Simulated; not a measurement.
## SiC (F-43m): P_C, q = +1

How does the lattice of SiC (F-43m) respond to P_C at charge +1, and which states lie at the filling edge? The model is a cell of 54 host atoms with 1 C taken out and 1 P put in.

Calculated with an electronic-structure code; plane-wave PAW DFT, r2SCAN; relaxation and single points of a defect supercell at fixed charge in a uniform background.

## (1) The structure

The cell holds 54 atoms: 27 Si, 26 C and 1 P. Its edges and angles: a = 9.242 Å, b = 9.242 Å, c = 9.242 Å, α = 60.0°, β = 60.0°, γ = 60.0°. It derives from SiC (space group F-43m). Nearest the centre at fractional (0.417, 0.417, 0.417): P28 at 0.00 Å, Si29 at 1.89 Å, Si33 at 1.89 Å, Si45 at 1.89 Å, Si27 at 1.89 Å, C46 at 3.08 Å, C34 at 3.08 Å, C16 at 3.08 Å. The cell carries charge +1.

As a file:

```xyz
54
Lattice="0.0000 6.5349 6.5349 6.5349 0.0000 6.5349 6.5349 6.5349 0.0000" Properties=species:S:1:pos:R:3 pbc="T T T"
Si    0.0000    0.0000    0.0000
C     1.0891    1.0891    1.0891
Si    2.1783    2.1783    0.0000
C     3.2674    3.2674    1.0891
Si    4.3566    4.3566    0.0000
C     5.4457    5.4457    1.0891
Si    2.1783    0.0000    2.1783
C     3.2674    1.0891    3.2674
Si    4.3566    2.1783    2.1783
C     5.4457    3.2674    3.2674
Si    6.5349    4.3566    2.1783
C     7.6240    5.4457    3.2674
Si    4.3566    0.0000    4.3566
C     5.4457    1.0891    5.4457
Si    6.5349    2.1783    4.3566
C     7.6240    3.2674    5.4457
Si    8.7132    4.3566    4.3566
C     9.8023    5.4457    5.4457
Si    0.0000    2.1783    2.1783
C     1.0891    3.2674    3.2674
Si    2.1783    4.3566    2.1783
C     3.2674    5.4457    3.2674
Si    4.3566    6.5349    2.1783
C     5.4457    7.6240    3.2674
Si    2.1783    2.1783    4.3566
C     3.2674    3.2674    5.4457
Si    4.3566    4.3566    4.3566
P     5.4457    5.4457    5.4457
Si    6.5349    6.5349    4.3566
C     7.6240    7.6240    5.4457
Si    4.3566    2.1783    6.5349
C     5.4457    3.2674    7.6240
Si    6.5349    4.3566    6.5349
C     7.6240    5.4457    7.6240
Si    8.7132    6.5349    6.5349
C     9.8023    7.6240    7.6240
Si    0.0000    4.3566    4.3566
C     1.0891    5.4457    5.4457
Si    2.1783    6.5349    4.3566
C     3.2674    7.6240    5.4457
Si    4.3566    8.7132    4.3566
C     5.4457    9.8023    5.4457
Si    2.1783    4.3566    6.5349
C     3.2674    5.4457    7.6240
Si    4.3566    6.5349    6.5349
C     5.4457    7.6240    7.6240
Si    6.5349    8.7132    6.5349
C     7.6240    9.8023    7.6240
Si    4.3566    4.3566    8.7132
C     5.4457    5.4457    9.8023
Si    6.5349    6.5349    8.7132
C     7.6240    7.6240    9.8023
Si    8.7132    8.7132    8.7132
C     9.8023    9.8023    9.8023
```

Known beforehand: the electronic dielectric constant, 7.06, and the static one, 10.43, computed on the host (DFPT, PBEsol, on the r2SCAN cell), and a cell off the functional's own equilibrium shifts the ionic part.

The cell's shortest repeat is 9.2 Å.

## (2) Relaxing the atoms, r2SCAN

Each atom starts 0.05 Å or so off its site in a random direction: a symmetric start keeps its symmetry, and would miss off-centre moves and Jahn–Teller distortions. Forces are taken on a 2×2×2 shifted mesh. The cell holds 1 electron fewer than the neutral one, with a uniform background that keeps it neutral on the whole.

Input file qp1.relax/input.yaml:

```yaml
crystal:
  lattice:
    - [0.0, 2.17829624, 2.17829624]
    - [2.17829624, 0.0, 2.17829624]
    - [2.17829624, 2.17829624, 0.0]
  atoms:
    - { symbol: Si, position: [0.0, 0.0, 0.0] }
    - { symbol: C, position: [0.25, 0.25, 0.25] }
  supercell: [3, 3, 3]
  defects: [{ substitution: { at: 27, symbol: P } }]
total_charge: 1
basis:
  ecutwfc: 500
  xc_grid: 2
hamiltonian:
  xc: r2scan
  pseudopotentials: { kind: paw, paw: { folder: soft_1 } }
kpoints:
  mp_grid: { grid: [2, 2, 2], shift: [0.5, 0.5, 0.5] }
scf:
  occupations: { method: fixed }
  max_iter: 60
output:
  forces: true
  charged_corrections: { epsilon: 7.06, static_epsilon: 10.43 }
relax:
  f_tol: 0.02
  max_steps: 80
  random_displacement: { amplitude: 0.05, seed: 6163 }
checkpoint:
  write: "../qp1.relax.run"
  compress: false
  write_wavefunctions: true
  write_every: 100000
```

The run is started by

```sh
$ dft run input.yaml --threads 4 --pin off --max-ram 7536MiB --backend cpu --events-out ev --progress --plain --runs-dir out
```

Numbers of over 12 decimals in the logs are rounded to 6 here.

The program printed:

```text
[... repeated set-up lines and file paths are left out, and long positions are rounded to six places ...]
Engine: dft, x86_64-unknown-linux-gnu
Pseudopotentials: kind: paw
Pseudopotential: Si, paw, valence charge 4, recommended cutoff 500 eV (meta_gga), soft_1/Si.paw
Pseudopotential: C, paw, valence charge 4, recommended cutoff 500 eV (meta_gga), soft_1/C.paw
Pseudopotential: P, paw, valence charge 5, recommended cutoff 500 eV (meta_gga), soft_1/P.paw
Functional definition: r2SCAN
  parameter k0 = 0.174
  parameter k1 = 0.065
  parameter a1 = 4.9479
  exchange = r2scan_x(k0 = k0, k1 = k1, a1 = a1)
  correlation = r2scan_c
Crystal: 54 atoms, lattice volume = 558.142 Å³
Basis set: ecut = 500 eV, 14163 PW (Γ), exchange–correlation on 144×144×144 points (8 copies of the dense FFT grid, shifted against one another)
Bands: 162, of which v1, the nominal top of the filled ones, is band 108 counted from 1 (107 counted from 0)
Symmetry: 1 space group operations
k-points: 4 of 8 (time reversal used)
Non-local potential: Si, projectors of the file, l = 0: 2, l = 1: 2, l = 2: 1
Non-local potential: C, projectors of the file, l = 0: 2, l = 1: 2, l = 2: 1
Non-local potential: P, projectors of the file, l = 0: 2, l = 1: 2, l = 2: 1
PAW form: soft (Blöchl's): semilocal exchange-correlation on the pseudo side does not see the compensation charge
PAW frozen core: Si, regenerated for the run's functional (the file was generated under x = pbe(κ = 0.804, μ = 0.219515), c = pbe(β = 0.066725))
PAW frozen core: C, regenerated for the run's functional (the file was generated under x = pbe(κ = 0.804, μ = 0.219515), c = pbe(β = 0.066725))
PAW frozen core: P, regenerated for the run's functional (the file was generated under x = pbe(κ = 0.804, μ = 0.219515), c = pbe(β = 0.066725))
PAW one-centre angular grid: Si, 302 points (default); XC on 160 Gauss nodes
PAW one-centre angular grid: C, 302 points (default); XC on 219 of its mesh's 2255 points in the sphere
PAW one-centre angular grid: P, 302 points (default); XC on 160 Gauss nodes
Initial density: superposition of atomic densities (chi_scale 0.1, normalization cell, long waves kept (reshape's long-wave potential 0.10 eV rms))
Initial wavefunctions: pseudopotential atomic-orbital guess
Functional: x = r2scan, c = r2scan; τ floored in thin density (d = 2e-4 eV/Å³)
SCF iter   1: F=—  HF=-24607.179835 eV  |F-HF|=—  |Δ(HF+E_count)|=         —  Δρ=1.34e-1  dr2=1.24e2  dr2_τ=1.37e1  ethr=3.10e-3  ⟨swp⟩=6.0  Hψ=2329  notcnv=0  defer=202
preconditioner: auto → Resta (q_TF=auto, 2.329 Å⁻¹)  ε∞=3.9  [insulator: Δε(μ)=3.407 eV  Ē_g=13.539 eV  n_scr=112 (ndim 8)  ℏωp=23.1 eV  f_vac=0.000  ε∞_Penn≈3.9]
SCF iter   2: F=—  HF=-24576.174425 eV  |F-HF|=—  |Δ(HF+E_count)|=    3.10e1  Δρ=5.02e-2  dr2=1.32e1  dr2_τ=1.43e0  ethr=3.10e-3  ⟨swp⟩=3.8  Hψ=1532  notcnv=0  defer=206
SCF iter   3: F=—  HF=-24576.870818 eV  |F-HF|=—  |Δ(HF+E_count)|=   6.96e-1  Δρ=1.89e-2  dr2=1.35e0  dr2_τ=4.64e-2  ethr=3.10e-3  ⟨swp⟩=2.2  Hψ=1026  notcnv=0  defer=207
SCF iter   4: F=—  HF=-24577.124232 eV  |F-HF|=—  |Δ(HF+E_count)|=   2.53e-1  Δρ=1.89e-3  dr2=1.43e-2  dr2_τ=1.83e-3  ethr=6.25e-4  ⟨swp⟩=3.5  Hψ=915  notcnv=0  defer=208
SCF iter   5: F=—  HF=-24577.125685 eV  |F-HF|=—  |Δ(HF+E_count)|=   1.45e-3  Δρ=5.28e-4  dr2=1.73e-3  dr2_τ=2.20e-4  ethr=6.61e-6  ⟨swp⟩=3.0  Hψ=962  notcnv=0  defer=208
SCF iter   6: F=—  HF=-24577.125480 eV  |F-HF|=—  |Δ(HF+E_count)|=   2.05e-4  Δρ=1.49e-4  dr2=1.30e-4  dr2_τ=1.53e-5  ethr=8.00e-7  ⟨swp⟩=2.0  Hψ=1003  notcnv=0  defer=208
SCF iter   7: F=-24577.125492 eV  HF=-24577.125491 eV  |F-HF|=1.62e-6  |Δ(HF+E_count)|=   1.09e-5  Δρ=3.34e-5  dr2=4.71e-6  dr2_τ=2.29e-7  ethr=4.63e-9  ⟨swp⟩=4.0  Hψ=2651  notcnv=0
SCF 1 converged in 7 iterations: F = -24577.125492 eV  dr2 = 4.71e-6
  greatest PAW one-centre occupation: 0.823 electrons in one spin orbital (limit 2), on the P atom at site 27 (counted from 0), in its partial waves of l = 0
relax step   1: F+E_penalty+E_count = -24577.12549218 eV  Δ(F+E_penalty+E_count) = +0.000e0 eV  max|allowed force component| = 6.647e0 eV/Å  Δτ_max = 0.0000 Å  (7 SCF iters, dr2 threshold 1.00e-5 eV, accepted)
[... the SCF cycles and remarks between the steps are left out from here to the last step ...]
relax step   2: F+E_penalty+E_count = -24581.76946112 eV  Δ(F+E_penalty+E_count) = -4.644e0 eV  max|allowed force component| = 1.273e0 eV/Å  Δτ_max = 0.1960 Å  (6 SCF iters, dr2 threshold 1.00e-4 eV, accepted)
relax step   3: F+E_penalty+E_count = -24582.31140305 eV  Δ(F+E_penalty+E_count) = -5.419e-1 eV  max|allowed force component| = 4.961e-2 eV/Å  Δτ_max = 0.0474 Å  (5 SCF iters, dr2 threshold 1.00e-4 eV, accepted)
relax step   4: F+E_penalty+E_count = -24582.31140532 eV  Δ(F+E_penalty+E_count) = -2.266e-6 eV  max|allowed force component| = 4.933e-2 eV/Å  Δτ_max = 0.0000 Å  (4 SCF iters, accepted)
SCF iter   1: F=—  HF=-24582.312233 eV  |F-HF|=—  |Δ(HF+E_count)|=         —  Δρ=2.13e-4  dr2=3.41e-4  dr2_τ=1.87e-4  ethr=2.55e-6  ⟨swp⟩=5.0  Hψ=1209  notcnv=0  defer=207
SCF iter   2: F=—  HF=-24582.312215 eV  |F-HF|=—  |Δ(HF+E_count)|=   1.79e-5  Δρ=1.15e-4  dr2=7.12e-5  dr2_τ=5.20e-7  ethr=1.58e-7  ⟨swp⟩=2.8  Hψ=1069  notcnv=0  defer=207
SCF iter   3: F=—  HF=-24582.311986 eV  |F-HF|=—  |Δ(HF+E_count)|=   2.29e-4  Δρ=2.03e-5  dr2=1.52e-6  dr2_τ=8.44e-8  ethr=3.30e-8  ⟨swp⟩=2.0  Hψ=769  notcnv=0  defer=207
SCF iter   4: F=-24582.311987 eV  HF=-24582.311987 eV  |F-HF|=2.53e-8  |Δ(HF+E_count)|=   6.39e-7  Δρ=4.30e-6  dr2=8.50e-8  dr2_τ=5.61e-9  ethr=4.63e-11  ⟨swp⟩=4.0  Hψ=2647  notcnv=0
SCF 5 converged in 4 iterations: F = -24582.311987 eV  dr2 = 8.50e-8
relax step   5: F+E_penalty+E_count = -24582.31198682 eV  Δ(F+E_penalty+E_count) = -5.815e-4 eV  max|allowed force component| = 4.319e-3 eV/Å  Δτ_max = 0.0027 Å  (4 SCF iters, accepted)
NSCF: frozen V_eff on 4 k-points
the band table was solved once a step of the walk had ended and its energy, with any forces and stress, was formed, with the checks that follow a solve (3832 applications of the Hamiltonian). They found nothing against the state; [...]
iter 1 solved again at ethr=3.94e-11 eV; its pass at ethr=3.10e-3 eV (dr2=8.51e-8 eV) is discarded
SCF iter   1: F=—  HF=-24582.311987 eV  |F-HF|=—  |Δ(HF+E_count)|=         —  Δρ=4.30e-6  dr2=8.50e-8  dr2_τ=5.61e-9  ethr=3.94e-11  ⟨swp⟩=1.0  Hψ=1812  notcnv=0
SCF iter   2: F=-24582.311987 eV  HF=-24582.311987 eV  |F-HF|=1.48e-8  |Δ(HF+E_count)|=   2.37e-8  Δρ=2.63e-6  dr2=2.99e-8  dr2_τ=6.25e-10  ethr=3.94e-11  ⟨swp⟩=3.2  Hψ=1539  notcnv=0
SCF 6 converged in 2 iterations: F = -24582.311987 eV  dr2 = 2.99e-8
NSCF: frozen V_eff on 4 k-points
the band table was solved once a step of the walk had ended and its energy, with any forces and stress, was formed, with the checks that follow a solve (2483 applications of the Hamiltonian). They found nothing against the state; [...]
SCF converged after 2 iterations
Free energy (F): -24582.311987 eV
Harris-Foulkes:  -24582.311987 eV  (|F-HF|=1.48e-8)
Internal energy: -24582.311987 eV  (E = F + TS)
E sigma→0 (E₀):  -24582.311987 eV
Fermi energy:    9.486119 eV
--- Per-component energies (eV) ---
  E_band       = 719.603834
  E_kinetic    = 3601.299786
  E_local      = -2512.155603  (includes V_loc(G=0)·N_el)
  E_nonlocal   = 1199.371044
  E_hartree    = 859.186467
  E_xc         = -2759.246816
  E_vxc        = -3180.124192  (∫ρ·V_xc dr)
  E_paw        = -17203.625327  (= ΣΔE_a)
  E_vpaw       = -254.240954  (= ΣTr[D̂ρ^β])
  E_aug_tail   = 0.000391  (compensation charges beyond the density's cutoff)
  E_vtau       = 147.080633  (kinetic-family band-sum trace: ∫τ·v_τ [+ j·A + Jᵃ·Aᵃ] dr)
  E_ewald      = -7764.343273
  E_core_change = -2.798657  (= ΣΔE_core)
  E_smearing   = -0.000000  (= −TS)
  E_closure    = -0.000000  (closes the sum)
  E_deformation_potential = 18.294961  (in the stress; not in F)
  Σ components = -24582.311987   (vs F -24582.311987, Δ=0.00e0)
--- Forces (eV/Å), atoms counted from 1 ---
  atom   1  Si     0.00134592     0.00112224     0.00135244
  atom   2  C     -0.00193407    -0.00037607    -0.00152892
  [... 9 atoms left out ...]
  atom  12  C      0.00076484     0.00044633     0.00023808
  [... 3 atoms left out ...]
  atom  16  C      0.00024662     0.00079602     0.00134813
  [... 10 atoms left out ...]
  atom  27  Si    -0.00354159    -0.00423215    -0.00280282
  atom  28  P      0.00334368     0.00259983     0.00260483
  atom  29  Si    -0.00090633    -0.00056280    -0.00081340
  atom  30  C     -0.00054173    -0.00155858    -0.00086912
  [... 2 atoms left out ...]
  atom  33  Si    -0.00028170    -0.00022119    -0.00117077
  atom  34  C     -0.00043964     0.00109568    -0.00050460
  [... 10 atoms left out ...]
  atom  45  Si     0.00002876    -0.00116454    -0.00145232
  atom  46  C      0.00107362    -0.00036613    -0.00118914
  [... 8 atoms left out ...]
  max |Σ_I F_I| component: 2.41e-3 eV/Å
--- Charged-cell corrections in eV (Makov–Payne, q = +1.000 e, ε = 10.430) ---
  F (periodic)     = -24582.311987  (uncorrected; the corrections below are reported, never added to it)
  E_corr1          = +0.242156  (monopole, q²α_M/2εL)
  F Makov-Payne    = -24582.069831  (F + E_corr1; no measured alignment; for a localised charge, not one spread in a band: unchecked)
  no potential alignment in this run, which stands beside a crystal: run the host's input off dft write-host-input, and read the two finished runs by dft place-levels (neither reads a slab, a wire or a sheet, whose cell leaves a vacuum)
--- Band table (eV) ---
  k-point 0: bands = ["-6.5741", "-5.4769", "-4.8195", "-4.8194", [... 154 left out ...] "17.9685", "18.0109", "18.4520", "18.4587"]
  k-point 1: bands = ["-6.2054", "-5.8322", "-5.4679", "-5.1410", [... 154 left out ...] "18.1908", "18.2019", "18.2213", "18.3337"]
  [... further k-points left out ...]
--- Relaxed structure (5 steps of the walk, 5 accepted, 0 SCFs on fresh bases) ---
  F+E_penalty+E_count = -24582.31198682 eV   max|allowed force component| = 4.319e-3 eV/Å
  atoms:
    - { symbol: Si, position: [-0.000304, 0.000143, 0.000258] }
    - { symbol: C, position: [0.083132, 0.083597, 0.083718] }
    [... 9 atoms left out ...]
    - { symbol: C, position: [0.079100, 0.417249, 0.753600] }
    [... 3 atoms left out ...]
    - { symbol: C, position: [0.079096, 0.753458, 0.417388] }
    [... 10 atoms left out ...]
    - { symbol: Si, position: [0.322548, 0.322984, 0.323122] }
    - { symbol: P, position: [0.416405, 0.416838, 0.416990] }
    - { symbol: Si, position: [0.322563, 0.323011, 0.698578] }
    - { symbol: C, position: [0.416840, 0.417284, 0.753564] }
    [... 2 atoms left out ...]
    - { symbol: Si, position: [0.322562, 0.698426, 0.323145] }
    - { symbol: C, position: [0.416828, 0.753438, 0.417402] }
    [... 10 atoms left out ...]
    - { symbol: Si, position: [0.697992, 0.323012, 0.323150] }
    - { symbol: C, position: [0.752995, 0.417284, 0.417406] }
    [... 8 atoms left out ...]
```

Elapsed: 68 s, on 4 threads of Intel Xeon 6975P-C (Granite Rapids), shared host; peak memory 2.8 GiB; 4 min of CPU time.

The steps of the relaxation:

```csv
step,energy less that of the first step (eV),largest force component (eV/Å)
1,0.0000,6.6473
2,-4.6440,1.2729
3,-5.1859,0.0496
4,-5.1859,0.0493
5,-5.1865,0.0043
```

The atoms that moved most (Å, from the sites as typed, ahead of the random displacement, the mean shift of all atoms taken out):

```csv
atom,dx,dy,dz,length
Si27,-0.138,-0.138,-0.138,0.239
Si29,0.138,0.138,-0.138,0.238
Si45,-0.138,0.138,0.137,0.238
Si33,0.137,-0.138,0.137,0.238
C46,0.005,0.024,0.024,0.034
C30,0.024,0.024,0.005,0.034
C34,0.024,0.005,0.024,0.034
C24,-0.005,0.024,-0.024,0.034
```

The largest force component ends at 0.0043 eV/Å, within the tolerance of 0.02 eV/Å. The energy fell by 5.19 eV, counted from the randomly displaced start.

Neighbours of P28 at the end:

```csv
atom,distance (Å)
Si27,2.125
Si45,2.125
Si29,2.125
Si33,2.125
C26,3.113
C10,3.113
C22,3.113
C44,3.114
C40,3.114
C24,3.114
C12,3.114
C32,3.114
C16,3.114
C30,3.115
C34,3.115
C46,3.115
```

(Continued in part 2 of 2.)

[Logs are printed without paths, hosts, clocks, repeated set-up lines and the standing remarks that a program may print on its own settings, such as how far it seeks lower states.]

[Hosts, paths, dates, database ids (printed as entryN), source tags and the programs' standing remarks are cut or masked in the printed files.]

[A defect's name tells the site on which it was built; relaxed atoms can leave that site.]

[For some hosts the program warned that the k-mesh of the response run may be too coarse for force constants and the static dielectric constant; such warnings are not shown here.]
